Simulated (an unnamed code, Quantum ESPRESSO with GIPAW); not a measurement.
# Solid-state NMR of CsBrF6 by GIPAW

The task is to compute the NMR parameters of CsBrF6 site by site.

Calculated with Quantum ESPRESSO with GIPAW 8.0dev (patched build); DFT, PBEsol, plane-wave PAW (pslibrary 1.0.0 recipes), scalar-relativistic, GIPAW; a patched development version of the program.

### 1. Starting point

It takes space group R-3 (No. 148, trigonal). The conventional cell has a = 7.799 Å, b = 7.799 Å, c = 7.963 Å, α = 90.00°, β = 90.00°, γ = 120.00°. Nearest to Cs lie 12 F at 3.07 to 3.26 Å. Br has 6 F at 1.89 Å nearest. Nearest to F lie 1 Br at 1.89 Å and 2 Cs at 3.07 to 3.26 Å. Farther neighbours and most contacts between anions are not listed.

The cell is an entry of the Crystallography Open Database; it need not be the form that is stable at ambient conditions.

This structure had its atoms relaxed beforehand (DFT, PBEsol, plane-wave PAW (pslibrary 1.0.0 recipes), Quantum ESPRESSO with GIPAW), starting from the database entry, since shieldings follow bond lengths closely.

### 2. Self-consistent run

First the ground state. The response equations take the occupied wavefunctions as exact, so conv_thr is set much tighter than for an energy. No empty states are asked for: the response is solved without them. The mesh has a spacing of 0.31 Å⁻¹ at most. The PAW files were made with ld1.x from the pslibrary 1.0.0 recipes, with GIPAW reconstruction switched on (the recipe of F and Cs slightly mended, as the packaged one fails to give a sound file).

scf.in

```
&control
  calculation = 'scf'
  prefix = 'x'
  outdir = './tmp/'
  pseudo_dir = './'
/
&system
  ibrav = 0
  nat = 8
  ntyp = 3
  ecutwfc = 65
  ecutrho = 390
  nbnd = 34
/
&electrons
  conv_thr = 1.0d-10
  mixing_beta = 0.7
  electron_maxstep = 100
/
ATOMIC_SPECIES
  Cs 132.905 Cs.pbesol-spnd-kjpaw_psl.1.0.0-gipaw.UPF
  Br 79.904 Br.pbesol-dn-kjpaw_psl.1.0.0-gipaw.UPF
  F 18.998 F.pbesol-n-kjpaw_psl.1.0.0-gipaw.UPF
CELL_PARAMETERS angstrom
  3.89967227 2.25147684 2.65423006
  -3.89967227 2.25147684 2.65423006
  0.00000000 -4.50295367 2.65423006
ATOMIC_POSITIONS crystal
  Cs 0.50000000 0.50000000 0.50000000
  Br -0.00000000 -0.00000000 -0.00000000
  F 0.19463385 0.30093709 0.92115433
  F 0.30093709 0.92115433 0.19463385
  F 0.92115433 0.19463385 0.30093709
  F 0.80536615 0.69906291 0.07884567
  F 0.69906291 0.07884567 0.80536615
  F 0.07884567 0.80536615 0.69906291
K_POINTS automatic
  4 4 4 0 0 0
```

On the command line:

```console
$ mpirun -np 4 pw.x -nk 4 -in scf.in > scf.out
```

What it wrote:

```text
[...]
as large as its charge; the limit is 4.5
     Functions over the limit replaced by smooth ones with the moment of the charge, as mend_augmentation asks: 1
     This moves results (see INPUT_PW). Waves and levels in the save fit builds from 8.0dev_s219 on
     using ibrav=0 with symmetry is DISCOURAGED, use correct ibrav instead

     bravais-lattice index     =            0
     lattice parameter (alat)  =       9.8776  a.u.
     unit-cell volume          =     943.5871 (a.u.)^3
     number of atoms/cell      =            8
     number of atomic types    =            3
     number of electrons       =        68.00
     number of Kohn-Sham states=           34
     kinetic-energy cutoff     =      65.0000  Ry
     charge density cutoff     =     390.0000  Ry
     scf convergence threshold =      1.0E-10
     mixing beta               =       0.7000
     number of iterations used =            8  plain     mixing
     Exchange-correlation= SLA-PW-PSX-PSC
                           (   1   4  10   8   0   0   0)
[...]
Cs                9.00   132.90500     Cs( 1.00)
     Br               17.00    79.90400     Br( 1.00)
     F                 7.00    18.99800     F ( 1.00)

      6 Sym. Ops., with inversion, found
[...]
number of k points=    14
[...]
Dense  grid:   122797 G-vectors     FFT dimensions: (  64,  64,  64)

     Smooth grid:    66751 G-vectors     FFT dimensions: (  54,  54,  54)

     Check: negative core charge=   -0.000001

     Initial potential from superposition of free atoms

     starting charge      67.9610, renormalised to      68.0000
     Starting wfcs are   38 randomized atomic wfcs

     Self-consistent Calculation

     iteration #  1     ecut=    65.00 Ry     beta= 0.70
     Davidson diagonalization with overlap
     ethr =  1.00E-02,  avg # of iterations =  2.0

     total energy              =   -1208.47132629 Ry
     estimated scf accuracy    <       1.96127650 Ry

     iteration #  2     ecut=    65.00 Ry     beta= 0.70
     Davidson diagonalization with overlap
     ethr =  2.88E-03,  avg # of iterations =  4.4

     total energy              =   -1208.92609510 Ry
     estimated scf accuracy    <       3.40110220 Ry

     iteration #  3     ecut=    65.00 Ry     beta= 0.70
     Davidson diagonalization with overlap
     ethr =  2.88E-03,  avg # of iterations =  3.0

     total energy              =   -1209.51591476 Ry
     estimated scf accuracy    <       0.01053125 Ry

[...]
total energy              =   -1209.52723780 Ry
[...]
iteration # 10     ecut=    65.00 Ry     beta= 0.70
     Davidson diagonalization with overlap
     ethr =  5.19E-11,  avg # of iterations =  2.9

     total energy              =   -1209.52723780 Ry
     estimated scf accuracy    <          3.5E-09 Ry

     iteration # 11     ecut=    65.00 Ry     beta= 0.70
     Davidson diagonalization with overlap
     ethr =  5.18E-12,  avg # of iterations =  4.1

     End of self-consistent calculation
     [one-electron energies left out]

!    total energy              =   -1209.52723780 Ry
     total all-electron energy =    -21972.340289 Ry
     estimated scf accuracy    <          6.0E-11 Ry

     The total energy is the sum of the following terms:
     one-electron contribution =    -544.65611747 Ry
     hartree contribution      =     293.92000187 Ry
     xc contribution           =    -107.51677241 Ry
     ewald contribution        =    -289.63662570 Ry
     one-center paw contrib.   =    -561.63772411 Ry

     convergence has been achieved in  11 iterations
[...]
JOB DONE.
```

Hardware: 4 MPI ranks of Arm Neoverse V1, shared host.

It converged in 11 cycles to an estimated accuracy of 6e-11 Ry, on 14 irreducible k-points.

### 3. Magnetic response

A uniform field breaks periodicity, so gipaw.x applies it as a wave of small q and takes the limit. It solves for the first-order states, builds the induced current and gets the field at each nucleus by Biot–Savart; the PAW spheres add what the smooth waves miss near the nuclei. pawproj makes the reconstruction use the PAW data sets' own projectors.

nmr.in

```
&inputgipaw
  job = 'nmr'
  prefix = 'x'
  tmp_dir = './tmp/'
  restart_mode = 'from_scratch'
  verbosity = 'low'
  q_gipaw = 0.01
  spline_ps = .true.
  conv_threshold = 1.0d-11
  use_nmr_macroscopic_shape = .false.
  pawproj(1) = .true.
  pawproj(2) = .true.
  pawproj(3) = .true.
/
```

On the command line:

```console
$ mpirun -np 4 gipaw.x -in nmr.in > nmr.out
```

What it wrote:

```text
[banner, memory and clock lines left out]
[a note of our patched build left out]

     Parallelizing q-star over 1 images

     IMPORTANT: XC functional enforced from input :
     Exchange-correlation= PBESOL
                           (   1   4  10   8   0   0   0)
     Any further DFT definition will be discarded
     Please, verify this is what you really want

     In Br.pbesol-dn-kjpaw_psl.1.0.0-gipaw.UPF the largest augmentation function (projectors 1 and 2, L = 0) is 11.3 times
     as large as its charge; the limit is 4.5
     Functions over the limit replaced by smooth ones with the moment of the charge, as in the saved run: 1

     Check: negative core charge=   -0.000001
[...]
projs nearly linearly dependent: l=0  n1,n2= 1, 2  s=  0.99599683
[...]
WARNING: some symmetry operations do not permute x, y and z, so the susceptibility and the shape term are
     wrong: all shieldings move alike (in wurtzite BN nosym gave 13 and 6 ppm more at 3 and 6 points an axis).
     Run pw.x with nosym, and raise the mesh until the susceptibility stays

     alpha_pv=    129.2006 eV

     spline_ps is .false., expect some extrapolation errors

     q-space interpolation up to    78.00 Rydberg

     GIPAW job: nmr
     NMR macroscopic correction: no
[...]
Computing the magnetic susceptibility     isolve=0    ethr=  0.1000E-10
     Starting from scratch
     k-point #    1 of    14      pool #  1
[...]
End of magnetic susceptibility calculation

     f-sum rule (1st term):
           -54.3971         -0.0002          0.0000
             0.0002        -54.3971          0.0000
            -0.0000          0.0000        -54.4091

     f-sum rule (2nd term):
            -2.1508          0.0002         -0.0000
            -0.0002         -2.1508          0.0000
             0.0000          0.0000         -2.1387

     f-sum rule (should be   -56.5417):
           -56.5479          0.0000          0.0000
            -0.0000        -56.5479          0.0000
            -0.0000          0.0000        -56.5478

[... susceptibilities left out ...]
     Contributions to the NMR chemical shifts: -------------------------------

     Macroscopic shape contribution in ppm:                    0.00
             0.0000          0.0000          0.0000
             0.0000          0.0000          0.0000
             0.0000          0.0000          0.0000

     Core contribution in ppm:

     Atom  1  Cs  pos: (  0.000000  0.000000  0.761688)  core sigma:        5983.18
     Atom  2  Br  pos: (  0.000000  0.000000 -0.000000)  core sigma:        2720.15
     Atom  3  F   pos: ( -0.079309 -0.580094  0.719402)  core sigma:         305.83
     Atom  4  F   pos: ( -0.462721  0.358730  0.719402)  core sigma:         305.83
     Atom  5  F   pos: (  0.542030  0.221363  0.719402)  core sigma:         305.83
     Atom  6  F   pos: (  0.079309  0.580094  0.803975)  core sigma:         305.83
     Atom  7  F   pos: (  0.462721 -0.358730  0.803975)  core sigma:         305.83
     Atom  8  F   pos: ( -0.542030 -0.221363  0.803975)  core sigma:         305.83

     Bare contribution in ppm:

     Atom  1  Cs  pos: (  0.000000  0.000000  0.761688)  bare sigma:          99.05
[...]
Atom  2  Br  pos: (  0.000000  0.000000 -0.000000)  bare sigma:          -6.55
[...]
Atom  3  F   pos: ( -0.079309 -0.580094  0.719402)  bare sigma:          30.19
[...]
Atom  4  F   pos: ( -0.462721  0.358730  0.719402)  bare sigma:          30.19
[...]
Atom  5  F   pos: (  0.542030  0.221363  0.719402)  bare sigma:          30.19
[...]
Atom  6  F   pos: (  0.079309  0.580094  0.803975)  bare sigma:          30.19
[...]
Atom  7  F   pos: (  0.462721 -0.358730  0.803975)  bare sigma:          30.19
[...]
Atom  8  F   pos: ( -0.542030 -0.221363  0.803975)  bare sigma:          30.19
[...]
Diamagnetic contribution in ppm:

     Atom  1  Cs  pos: (  0.000000  0.000000  0.761688)  dia sigma:         -22.60
[...]
Atom  2  Br  pos: (  0.000000  0.000000 -0.000000)  dia sigma:         339.85
[...]
Atom  3  F   pos: ( -0.079309 -0.580094  0.719402)  dia sigma:          42.24
[...]
Atom  4  F   pos: ( -0.462721  0.358730  0.719402)  dia sigma:          42.24
[...]
Atom  5  F   pos: (  0.542030  0.221363  0.719402)  dia sigma:          42.24
[...]
Atom  6  F   pos: (  0.079309  0.580094  0.803975)  dia sigma:          42.24
[...]
Atom  7  F   pos: (  0.462721 -0.358730  0.803975)  dia sigma:          42.24
[...]
Atom  8  F   pos: ( -0.542030 -0.221363  0.803975)  dia sigma:          42.24
[...]
Paramagnetic contribution in ppm:

     Atom  1  Cs  pos: (  0.000000  0.000000  0.761688)  para sigma:       -3022.82
[...]
Atom  2  Br  pos: (  0.000000  0.000000 -0.000000)  para sigma:       -2555.69
[...]
Atom  3  F   pos: ( -0.079309 -0.580094  0.719402)  para sigma:         -39.74
[...]
Atom  4  F   pos: ( -0.462721  0.358730  0.719402)  para sigma:         -39.74
[...]
Atom  5  F   pos: (  0.542030  0.221363  0.719402)  para sigma:         -39.74
[...]
Atom  6  F   pos: (  0.079309  0.580094  0.803975)  para sigma:         -39.74
[...]
Atom  7  F   pos: (  0.462721 -0.358730  0.803975)  para sigma:         -39.74
[...]
Atom  8  F   pos: ( -0.542030 -0.221363  0.803975)  para sigma:         -39.74
[...]
Paramagnetic US occ-occ contribution in ppm:

     Atom  1  Cs  pos: (  0.000000  0.000000  0.761688)  para_oo sigma:          -4.39
[...]
Atom  2  Br  pos: (  0.000000  0.000000 -0.000000)  para_oo sigma:          -0.23
[...]
Atom  3  F   pos: ( -0.079309 -0.580094  0.719402)  para_oo sigma:           1.14
[...]
Atom  4  F   pos: ( -0.462721  0.358730  0.719402)  para_oo sigma:           1.14
[...]
Atom  5  F   pos: (  0.542030  0.221363  0.719402)  para_oo sigma:           1.14
[...]
Atom  6  F   pos: (  0.079309  0.580094  0.803975)  para_oo sigma:           1.14
[...]
Atom  7  F   pos: (  0.462721 -0.358730  0.803975)  para_oo sigma:           1.14
[...]
Atom  8  F   pos: ( -0.542030 -0.221363  0.803975)  para_oo sigma:           1.14
[...]
Paramagnetic US L_R Q_R contribution in ppm:

     Atom  1  Cs  pos: (  0.000000  0.000000  0.761688)  para_lq sigma:        2596.06
[...]
Atom  2  Br  pos: (  0.000000  0.000000 -0.000000)  para_lq sigma:        -799.13
[...]
Atom  3  F   pos: ( -0.079309 -0.580094  0.719402)  para_lq sigma:        -364.42
[...]
Atom  4  F   pos: ( -0.462721  0.358730  0.719402)  para_lq sigma:        -364.42
[...]
Atom  5  F   pos: (  0.542030  0.221363  0.719402)  para_lq sigma:        -364.42
[...]
Atom  6  F   pos: (  0.079309  0.580094  0.803975)  para_lq sigma:        -364.42
[...]
Atom  7  F   pos: (  0.462721 -0.358730  0.803975)  para_lq sigma:        -364.42
[...]
Atom  8  F   pos: ( -0.542030 -0.221363  0.803975)  para_lq sigma:        -364.42
[...]
Total NMR chemical shifts in ppm: ---------------------------------------
     (adopting the Simpson convention for anisotropy and asymmetry)-----------

     Atom  1  Cs  pos: (  0.000000  0.000000  0.761688)  Total sigma:        5628.47
          5618.4045         -3.7482          0.0000
             3.7482       5618.4045          0.0000
            -0.0000          0.0000       5648.6108

     Cs      1    anisotropy:     30.21    eta:    0.0000
[...]
Atom  2  Br  pos: (  0.000000  0.000000 -0.000000)  Total sigma:        -301.60
          -291.1913          9.9925         -0.0000
            -9.9925       -291.1913          0.0000
             0.0000          0.0000       -322.4245

     Br      2    anisotropy:    -31.23    eta:    0.0000
[...]
Atom  3  F   pos: ( -0.079309 -0.580094  0.719402)  Total sigma:         -24.76
          -121.1727        -52.3004        -45.2163
           -54.7676         72.7778        169.1414
           -45.6237        160.1245        -25.8991

     F       3    anisotropy:    352.34    eta:    0.0648
[...]
Atom  4  F   pos: ( -0.462721  0.358730  0.719402)  Total sigma:         -24.76
[... its tensor is left out ...]
     Atom  5  F   pos: (  0.542030  0.221363  0.719402)  Total sigma:         -24.76
[... its tensor is left out ...]
     Atom  6  F   pos: (  0.079309  0.580094  0.803975)  Total sigma:         -24.76
[... its tensor is left out ...]
     Atom  7  F   pos: (  0.462721 -0.358730  0.803975)  Total sigma:         -24.76
[... its tensor is left out ...]
     Atom  8  F   pos: ( -0.542030 -0.221363  0.803975)  Total sigma:         -24.76
[... its tensor is left out ...]
```

The f-sum rule is met to 0.0062 of 56.5 (0.01 %). Converged shieldings require that this miss be small, but a small miss does not prove them. gipaw.x warns that with these symmetry operations the susceptibility and the shape term are unreliable; the other terms are not touched. This build smooths some augmentation functions of the files as it reads them, which, it says, moves results; by how much was not measured here.

From the symmetric part of each tensor, with principal values σ11 ≤ σ22 ≤ σ33: σ_iso is their mean, the span is σ33 − σ11 and the skew 3(σ_iso − σ22)/span. (gipaw.x prints an anisotropy in another convention.)

| site | atom no. | atoms in cell | σ_iso (ppm) | span (ppm) | skew |
| --- | --- | --- | --- | --- | --- |
| Cs | 1 | 1 | 5628 | 30 | 1.00 |
| Br | 2 | 1 | -302 | 31 | -1.00 |
| F | 3 | 6 | -24.8 | 359.9 | 0.92 |

The macroscopic shape term is switched off. For a spherical sample the valence susceptibility of this run would add about 7 ppm to every site, a rough estimate, since the susceptibility converges slowly and lacks part of the PAW terms, above all in hexagonal and trigonal cells. Differences within the crystal don't depend on it, but shieldings of different compounds can't be compared to better than a few ppm without it.

An axis of order three or more runs through Cs and Br, so two principal values coincide and the skew is ±1. In this run the largest span is that of F (site symmetry 1), with principal values -149.8, -134.6 and 210.1 ppm. On F the most shielded direction lies along its short bond to Br: a field along the bond can't mix the bonding orbital with those across it, so the paramagnetic term is smallest there.

### 4. Field gradients

133Cs and 81Br have a quadrupole moment, which couples to the field gradient and broadens the lines. The gradient is a property of the ground-state density and needs no response; it is taken from a second code that counts the whole PAW charge. C_Q = eQV_zz/h, with Q = -0.00343 barn for 133Cs, 0.2579 barn for 81Br.

This step: DFT, PBEsol, plane-wave PAW, default files (PAW set soft_2), scalar-relativistic, field gradients (unnamed code), on the same atoms.

input.yaml

```yaml
crystal:
  lattice:
    - [3.8996722729, 2.2514768365, 2.6542300613]
    - [-3.8996722729, 2.2514768365, 2.6542300613]
    - [0.0, -4.502953673, 2.6542300613]
  atoms:
    - { symbol: Cs, position: [0.5, 0.5, 0.5] }
    - { symbol: Br, position: [0.0, 0.0, 0.0] }
    - { symbol: F, position: [0.1946338465, 0.300937093, 0.9211543314] }
    - { symbol: F, position: [0.300937093, 0.9211543314, 0.1946338465] }
    - { symbol: F, position: [0.9211543314, 0.1946338465, 0.300937093] }
    - { symbol: F, position: [0.8053661535, 0.699062907, 0.0788456686] }
    - { symbol: F, position: [0.699062907, 0.0788456686, 0.8053661535] }
    - { symbol: F, position: [0.0788456686, 0.8053661535, 0.699062907] }
kpoints:
  mp_grid: { grid: [4, 4, 4] }
scf:
  occupations: { method: fixed }
hamiltonian:
  xc: pbesol
  pseudopotentials: { kind: paw, frozen_core: stored }
output:
  forces: false
  stress: false
  efg: { quadrupole_moments_barn: { Cs: -0.00343, Br: 0.2579 } }
```

On the command line:

```console
$ dft run input.yaml --threads 4 --pin off --max-ram 8192MiB --backend cpu --events-out ev --progress --plain --runs-dir out
```

What it wrote:

```text
[... set-up, SCF cycles and energies left out ...]
--- PAW observables at the nuclei: V_zz in 10²¹ V/m², potentials from the cell's mean, atoms counted from 1 ---
  atom   1  Cs V_zz =    +1.950503   η = 0.0000   by run symmetry: allowed   C_q = -0.1618 MHz
  atom   2  Br V_zz =    +0.348493   η = 0.0000   by run symmetry: allowed   C_q = +2.1732 MHz
  atom   3  F  V_zz =   +19.609101   η = 0.0547   by run symmetry: allowed
  atom   4  F  V_zz =   +19.609101   η = 0.0547   by run symmetry: allowed
  atom   5  F  V_zz =   +19.609101   η = 0.0547   by run symmetry: allowed
  atom   6  F  V_zz =   +19.609101   η = 0.0547   by run symmetry: allowed
  atom   7  F  V_zz =   +19.609101   η = 0.0547   by run symmetry: allowed
  atom   8  F  V_zz =   +19.609101   η = 0.0547   by run symmetry: allowed
[the lines on potentials at the nuclei are left out]
```

Wall time 1.1 s (4 threads); peak memory 0.44 GiB; 3.8 s of CPU time.

Among nuclei of half-integer spin the second-order effect is largest for 81Br on Br (spin 3/2, C_Q 2.17 MHz): at 9.4 T it moves the centre of gravity of the MAS line by -10 ppm from δ_iso, and by a quarter of that at twice the field, by δ_Q = −(3/40)(C_Q/ν0)²(1 + η²/3)[I(I+1) − 3/4]/[I²(2I−1)²] × 10⁶ ppm with ν0 = 108.5 MHz.

### 5. Sites, surroundings and shifts

Covalently bonded atoms count as neighbours within 1.18 times the sum of their radii. Otherwise a cation's neighbours lie within 1.2 times its shortest bond (1.3 for large cations, each anion's radius taken off where they differ), and an anion's are the cations that count it.

| site | atom no. | atoms in cell | surroundings | bonds (Å) | σ_iso (ppm) | C_Q (MHz) | η_Q |
| --- | --- | --- | --- | --- | --- | --- | --- |
| Cs | 1 | 1 | CsF12 | 3.07 to 3.26 | 5628 | -0.16 | 0.00 |
| Br | 2 | 1 | BrF6 | 1.886 | -302 | 2.17 | 0.00 |
| F | 3 | 6 | bound to BrCs2 | 1.89 to 3.26 | -24.8 | - | - |

Simulated spectrum: 19F MAS at 25 kHz, 7.05 T (282.5 MHz), lines broadened by 2 ppm; the axis counts ppm from the isotropic position of F, as −Δσ; rigid lattice, with dipolar and J couplings left out. Lines over 1.5 % of the strongest (ppm: area): 265.4: 0.02, 177.0: 0.12, 88.5: 0.89, 0.0: 1.00, -88.5: 0.37, -177.0: 0.29, -265.4: 0.06. Spinning sidebands lie 88.5 ppm apart.

### 6. Summary of results

```yaml
19f_shielding_without_shape_term: -24.8 ppm
133cs_shielding_without_shape_term: 5628 ppm
133cs_size_of_c_q: 0.16 MHz
81br_shielding_without_shape_term: -302 ppm
81br_size_of_c_q: 2.17 MHz
```

19F has one site (bound to BrCs2), with isotropic shielding -24.8 ppm (shape term left out). A shift needs a reference, δ = σ_ref − σ, fixed on measured compounds; for 19F of this kind at this level too few were at hand, or they scattered too widely about a line, so none is given. No sound run at another cutoff or mesh is at hand, so convergence rests on the f-sum rule and on experience with these files. Spin-orbit coupling is missing, which matters for Cs; it can also move field gradients at such atoms, by some per cent and up to a factor of two. The scalar-relativistic files are used with non-relativistic response operators, which weighs most on the heavy atoms' own shieldings. This build of gipaw.x prints that it is not audited and that its numbers are no references by themselves. It also reports spline_ps as false although the input sets it; why was not traced. The field gradients use PAW files made for PBE. Without spin-orbit coupling, gradients at and beside the heavy atoms are unsure.

[Banner, clock, file and message-heading lines were taken out of the pw.x and gipaw.x logs.]

[Logs are printed without paths, hosts, clocks, repeated set-up lines and the standing remarks that a program may print on its own settings, such as how far it seeks lower states.]

[Hosts, paths, dates, database ids (printed as entryN), source tags and the programs' standing remarks are cut or masked in the printed files.]

[Where no reference line passes its bar on scatter, no shift is given, so a measured shift of this compound may stand uncompared.]
